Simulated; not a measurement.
# Optical response of GaN

Wanted: where GaN starts to absorb, how strongly, and its refractive index.

Method: DFT, PBE, plane-wave PAW, default files, scalar-relativistic, independent-particle optical response without local fields.

Most raw output is cut from this account.

## Step 1: Set-up

The structure is cubic, space group F-43m (No. 216). Conventional cell: a = 4.507 Å, b = 4.507 Å, c = 4.507 Å, α = 90.00°, β = 90.00°, γ = 90.00°. Ga has 4 N at 1.95 Å nearest. N has 4 Ga at 1.95 Å nearest. Farther neighbours and most contacts between anions are not listed.

## Step 2: Ground state and bands

First the ground state: is it a metal or has it a gap?

This step: DFT, PBE, plane-wave PAW, default files, scalar-relativistic, ground state.

Input file input.yaml:

```yaml
crystal:
  lattice:
    - [0.0, 2.2535006075, 2.2535006075]
    - [2.2535006075, 0.0, 2.2535006075]
    - [2.2535006075, 2.2535006075, 0.0]
  atoms:
    - { symbol: Ga, position: [0.0, 0.0, 0.0] }
    - { symbol: "N", position: [0.25, 0.25, 0.25] }
kpoints:
  mp_grid: { grid: [9, 9, 9] }
  band_path:
    path:
      - [[0.0, 0.0, 0.0], [0.5, 0.0, 0.5], [0.5, 0.25, 0.75], [0.375, 0.375, 0.75], [0.0, 0.0, 0.0], [0.5, 0.5, 0.5], [0.625, 0.25, 0.625], [0.5, 0.25, 0.75], [0.5, 0.5, 0.5], [0.375, 0.375, 0.75]]
      - [[0.625, 0.25, 0.625], [0.5, 0.0, 0.5]]
    npoints: 6
scf:
  occupations: { method: fermi_dirac, width: 0.05 }
  n_extra_bands: 6
hamiltonian:
  xc: pbe
  pseudopotentials: { kind: paw }
output:
  forces: true
  stress: true
  populations: true
  write_bands: true
  write_density: true
  write_potential: true
  elf: true
  volumetric_format: npy
```

On the command line:

```console
$ dft run input.yaml --threads 4 --pin off --max-ram 8192MiB --backend cpu --events-out ev --progress --plain --runs-dir out
```

Wall time 0.83 s (4 threads of Intel Xeon Platinum 8375C at 2.90GHz (Ice Lake), shared host); peak memory 0.36 GiB; 2.5 s of CPU time.

Numbers from this step:

- free energy: -4167.8980 eV
- Fermi energy: 10.55 eV
- gap by band count: 1.717 eV
- electrons: 18
- symmetry operations: 24
- pressure: 5.028 GPa
- volume: 22.89 Å³
- gap on the path: 1.717 eV
- least direct gap on the path: 1.717 eV

There is a gap, 1.72 eV on the path, so no carriers' term is needed. The cell is left with a pressure of 5.0 GPa, as it stands unrelaxed at this level.

Electronic bands along the path, in eV, zero at the Fermi level; v1 is the highest filled band, c1 the lowest empty one:

```
    point     v3     v2     v1    c1    c2     c3     c4
        Γ  -0.90  -0.90  -0.90  0.82  9.41   9.41   9.41
  halfway  -4.33  -2.38  -2.38  3.67  6.51  10.70  11.09
        X  -7.02  -3.60  -3.60  2.46  5.77  10.80  13.05
  halfway  -6.84  -4.10  -4.08  3.68  6.58  10.56  11.36
        W  -6.59  -4.59  -4.53  5.32  7.49   9.37  10.21
  halfway  -6.69  -4.99  -3.67  4.74  7.14   9.81  10.83
        K  -6.76  -5.15  -3.07  4.10  6.96  10.16  11.94
  halfway  -5.09  -3.02  -1.43  4.31  7.60   8.72  10.24
        Γ  -0.90  -0.90  -0.90  0.82  9.41   9.41   9.41
  halfway  -4.75  -1.42  -1.42  3.16  7.89   9.87   9.87
        L  -7.93  -1.86  -1.86  3.74  7.82   9.47   9.47
  halfway  -7.45  -3.62  -2.35  5.12  6.53   9.41  10.47
        U  -6.76  -5.15  -3.07  4.10  6.96  10.16  11.94
  halfway  -6.69  -4.99  -3.67  4.74  7.14   9.81  10.83
        W  -6.59  -4.59  -4.53  5.32  7.49   9.37  10.21
  halfway  -7.31  -3.90  -2.66  5.73  6.12   9.19  10.80
        L  -7.93  -1.86  -1.86  3.74  7.82   9.47   9.47
  halfway  -7.45  -3.62  -2.35  5.12  6.53   9.41  10.47
        K  -6.76  -5.15  -3.07  4.10  6.96  10.16  11.94
jump to U  -6.76  -5.15  -3.07  4.10  6.96  10.16  11.94
  halfway  -6.93  -4.24  -3.46  3.05  6.22  10.67  12.69
        X  -7.02  -3.60  -3.60  2.46  5.77  10.80  13.05
```

ELF in the ac plane of a cell with a along [110], b along [-110] and c along [001] of the cube at fractional y = 0.000, with atoms of Ga and N within 0.2 Å of it. It is the smooth field of the valence electrons, not physical close to the nuclei.

Values, 7 rows by 16 columns, each cell a mean:
```
0.08 0.18 0.48 0.73 0.74 0.62 0.29 0.10 0.08 0.18 0.48 0.73 0.74 0.62 0.29 0.10
0.19 0.43 0.77 0.53 0.35 0.75 0.61 0.25 0.19 0.43 0.77 0.53 0.35 0.75 0.61 0.25
0.07 0.29 0.62 0.72 0.71 0.70 0.44 0.13 0.07 0.29 0.62 0.72 0.71 0.70 0.44 0.13
0.02 0.06 0.19 0.36 0.39 0.27 0.10 0.03 0.02 0.06 0.19 0.36 0.39 0.27 0.10 0.03
0.09 0.07 0.05 0.06 0.06 0.05 0.06 0.08 0.09 0.07 0.05 0.06 0.06 0.05 0.06 0.08
0.18 0.18 0.13 0.06 0.05 0.10 0.16 0.18 0.18 0.18 0.13 0.06 0.05 0.10 0.16 0.18
0.09 0.14 0.21 0.25 0.27 0.22 0.19 0.07 0.09 0.14 0.21 0.25 0.27 0.22 0.19 0.07
```

Electrostatic potential energy in the ac plane of a cell with a along [110], b along [-110] and c along [001] of the cube at fractional y = 0.000, with atoms of Ga and N within 0.2 Å of it. With pseudopotentials it is smooth inside the atoms' cores, unlike the true potential.

Values in eV, 7 rows by 16 columns, each cell a mean:
```
-11  -9   1   0  -3   3  -5 -11 -11  -9   1   0  -3   3  -5 -11
  4   7  -3 -36 -39 -19   7   5   4   7  -3 -36 -39 -19   7   5
 13  13   8 -10 -15   2  12  13  13  13   8 -10 -15   2  12  13
 14  14  13  12  12  12  13  14  14  14  13  12  12  12  13  14
 12  13  12  12  12  12  12  12  12  13  12  12  12  12  12  12
 -2   3   9  12  12  10   6  -1  -2   3   9  12  12  10   6  -1
-11 -11   0  10  11   6  -8 -11 -11 -11   0  10  11   6  -8 -11
```

## Step 3: Spectrum

The spectrum is a sum over vertical transitions between filled and empty bands at the fixed density, so many empty bands are needed.

This step: DFT, PBE, plane-wave PAW, default files, scalar-relativistic, independent-particle optical response without local fields.

input.yaml, the sections that differ from step 2:

```yaml
kpoints:
  mp_grid: { grid: [9, 9, 9] }
scf:
  occupations: { method: fixed }
output:
  optics:
    e_range: [0, 22]
    de: 0.05
    sigma: 0.1
    nscf_kmesh: { grid: [14, 14, 14] }
    bands: { spectra_wanted_up_to: 22 }
# crystal, hamiltonian: as in step 2
```

It took 6.5 s on 4 threads; peak memory 0.69 GiB.

This step gave:

```
electronic dielectric constant ε∞, mean over x, y and z (by symmetry where fewer were run)                                                          : 6.093
absorption onset, first axis (α over 10⁴ cm⁻¹, or the direct gap if that lies higher)                                                               : 1.742 eV
main peak of Im epsilon, first axis                                                                                                                 : 9.017 eV
photocurrent from vertical transitions in a film 500 nm thick on a perfect mirror (two passes), AM1.5G, no front reflection, all carriers collected : 20.79 mA/cm²
least direct gap on the mesh                                                                                                                        : 1.717 eV
bands summed                                                                                                                                        : 24
spectra valid up to                                                                                                                                 : 36.21 eV
program's estimate of the k-sum error in Im epsilon                                                                                                 : 0.07 %
electrons in the f-sum                                                                                                                              : 8.306
```

The Im ε, any direction has structure finer than the step of the table below, so its rows give means over 0.5 eV, whole bins alone (the curve runs from 0 to 22 eV). Peaks (eV: height): 7.25: 8.42, 9.00: 9.93, 11.40: 8.12.

Im ε, any direction against photon energy; means over each step:

```
photon energy (eV)  Im ε, any direction
               1.0                    0
               1.5               0.0412
               2.0                0.885
               2.5                 1.33
               3.0                 1.53
               3.5                 1.70
               4.0                 1.89
               4.5                 2.17
               5.0                 2.66
               5.5                 4.15
               6.0                 5.45
               6.5                 8.01
               7.0                 8.30
               7.5                 7.99
               8.0                 5.22
               8.5                 3.44
               9.0                 8.12
               9.5                 7.51
              10.0                 6.11
              10.5                 4.62
              11.0                 5.11
              11.5                 7.23
              12.0                 5.09
              12.5                 3.38
              13.0                 2.51
              13.5                 2.02
              14.0                 1.52
              14.5                 1.20
              15.0                0.904
              15.5                0.832
              16.0                0.814
              16.5                0.731
              17.0                0.726
              17.5                0.818
              18.0                0.785
              18.5                0.615
              19.0                0.572
              19.5                0.434
              20.0                0.380
              20.5                0.492
              21.0                0.631
              21.5                0.466
```

Table of Re ε, any direction by photon energy:

```
photon energy (eV)  Re ε, any direction
                 0                 6.09
                 1                 6.30
                 2                 7.12
                 3                 6.71
                 4                 6.87
                 5                 7.73
                 6                 8.07
                 7                 4.48
                 8                0.163
                 9                 4.27
                10                -1.20
                11                0.827
                12                -2.93
                13                -2.44
                14                -1.84
                15                -1.11
                16               -0.586
                17               -0.188
                18               -0.208
                19              -0.0616
                20                0.188
                21                0.230
                22                0.312
```

Reflectivity at normal incidence, any direction against photon energy; read off at these points:

photon energy (eV), reflectivity at normal incidence, any direction (%) and a bar from the least value:
```
      0.0       17.9 ######
      1.0       18.5 #######
      2.0       20.9 ########
      3.0       20.4 ########
      4.0       21.1 #########
      5.0       23.8 ##########
      6.0       27.9 #############
      7.0       32.8 ################
      7.6       34.6 #################
      8.0       31.0 ###############
      9.0       36.5 ###################
     10.0       39.0 ####################
     11.0       27.6 #############
     12.0       47.8 ##########################
     13.0       51.2 ############################
     14.0       53.5 ##############################
     15.0       50.7 ############################
     16.0       37.4 ###################
     17.0       24.7 ###########
     18.0       24.1 ###########
     18.2       27.3 #############
     19.0       21.5 #########
     20.0       12.6 ###
     21.0       11.0 ##
     21.2       12.3 ###
     22.0        8.1
```

The loss function −Im 1/ε at q → 0, any direction has structure finer than the step of the table below, so its rows give means over 1 eV, whole bins alone (the curve runs from 0 to 22 eV). Peaks (eV: height): 19.6: 2.40, 21.4: 1.74.

The loss function −Im 1/ε at q → 0, any direction by energy loss; means over each step:

energy loss (eV), loss function −Im 1/ε at q → 0, any direction and a bar:
```
        1       0.00 
        2       0.02 
        3       0.03 
        4       0.04 #
        5       0.04 #
        6       0.06 #
        7       0.09 #
        8       0.18 ###
        9       0.10 ##
       10       0.17 ###
       11       0.18 ###
       12       0.15 ##
       13       0.21 ###
       14       0.28 ####
       15       0.47 #######
       16       0.84 #############
       17       1.21 ##################
       18       1.26 ###################
       19       1.81 ############################
       20       1.96 ##############################
       21       1.41 ######################
```

Table of refractive index n and extinction k by photon energy:

```
photon energy (eV)      n      k
                 0   2.47      0
                 1   2.51      0
                 2   2.67  0.177
                 3   2.61  0.294
                 4   2.65  0.357
                 5   2.82  0.467
                 6   2.97  0.850
                 7   2.64   1.57
                 8   1.64   1.59
                 9   2.75   1.81
                10   1.59   1.93
                11   1.71   1.45
                12   1.21   2.10
                13  0.724   1.72
                14  0.508   1.45
                15  0.396   1.12
                16  0.455  0.891
                17  0.526  0.682
                18  0.563  0.724
                19  0.513  0.570
                20  0.553  0.344
                21  0.684  0.488
                22  0.637  0.307
```

At chosen wavelengths:

```
wavelength (nm)     n      k  R (%)        1/α
           1550  2.49  0.000   18.3  over 1 mm
           1064  2.53  0.000   18.7  over 1 mm
            633  2.68  0.165   21.0     305 nm
            450  2.61  0.277   20.4     129 nm
            405  2.61  0.298   20.4     108 nm
            365  2.61  0.320   20.5      91 nm
            308  2.65  0.359   21.2      68 nm
```

Rows near the edge hang on the gap, which this functional as a rule makes too small, and phonon-assisted absorption is left out.

The f-sum over the summed bands holds 8.3 of the cell's 18 electrons outside the frozen cores, 12 of which lie in bands more than 12 eV below the Fermi level, whose transitions come at higher energies. Up to 22 eV the strength has a mean oscillator energy of 8.5 eV, close to the main peak.

## Step 4: Static response with local fields

Perturbation theory gives the static response with local fields and the functional's kernel, and it needs no empty bands.

This step: DFT, PBE, plane-wave PAW, default files, scalar-relativistic, static field response by perturbation theory with local fields.

input.yaml, the sections that differ from step 3:

```yaml
dielectric: {}
# crystal, kpoints, scf, hamiltonian: as in step 3
# output: removed
```

Elapsed: 9.1 s, on 4 threads; peak memory 0.56 GiB; 32 s of CPU time.

Numbers from this step:

* electronic dielectric constant ε∞, mean over x, y and z (by symmetry where fewer were run): 5.965

ε∞ with local fields:

```
5.96 0.00 0.00
0.00 5.96 0.00
0.00 0.00 5.96
```

Diagonal elements. Born, by row:

```
atom  Z*xx (e)  Z*yy (e)  Z*zz (e)
 Ga1     2.672     2.672     2.672
  N2    -2.672    -2.672    -2.672
```

Mean Born charges are Ga +2.67 and N -2.67, against formal valences of +3 and -3. They lie near the ionic values.

## Step 5: What came out

```json
{
 "gap on the path": "1.72 eV",
 "least direct gap on the path": "1.72 eV",
 "electronic dielectric constant ε∞, mean over x, y and z (by symmetry where fewer were run) (independent particles)": "6.09",
 "absorption onset, first axis (α over 10⁴ cm⁻¹, or the direct gap if that lies higher)": "1.74 eV",
 "main peak of Im epsilon, first axis": "9.02 eV",
 "photocurrent from vertical transitions in a film 500 nm thick on a perfect mirror (two passes), AM1.5G, no front reflection, all carriers collected": "20.8 mA/cm²",
 "electronic dielectric constant ε∞, mean over x, y and z (by symmetry where fewer were run) (static response with local fields)": "5.96"
}
```

**Reading.** At this level (PBE, independent particles) GaN has ε∞ = 6.09 (5.96 with local fields) and n = 2.49 at 1550 nm; absorption sets in near 1.7 eV, and Im ε peaks at 9.0 eV. The gap on the path is direct, 1.72 eV. The absorption coefficient passes 10⁴ cm⁻¹ at 1.74 eV, inside the visible range. Distinct maxima of Im ε, read by a parabola through the highest points, lie at 7.26 eV (8.4), 9.02 eV (10.0) and 11.42 eV (8.2). The f-sum over the summed bands holds 8.3 of the cell's 18 electrons outside the frozen cores, 12 of which lie in bands more than 12 eV below the Fermi level, whose transitions come at higher energies. Up to 22 eV the strength has a mean oscillator energy of 8.5 eV, close to the main peak. With local fields and the functional's kernel the static response is 5.96 against 6.09 for independent particles (-2 %). In the base spectrum excitons and phonon-assisted transitions are missing, and so are local fields; PBE gaps are as a rule too small, which pulls the onset down and ε∞ up. In the base run ε includes the program's bounded estimate of what the bands above those summed add.

[Logs are printed without paths, hosts, clocks, repeated set-up lines and the standing remarks that a program may print on its own settings, such as how far it seeks lower states.]

[Hosts, paths, dates, database ids (printed as entryN), source tags and the programs' standing remarks are cut or masked in the printed files.]
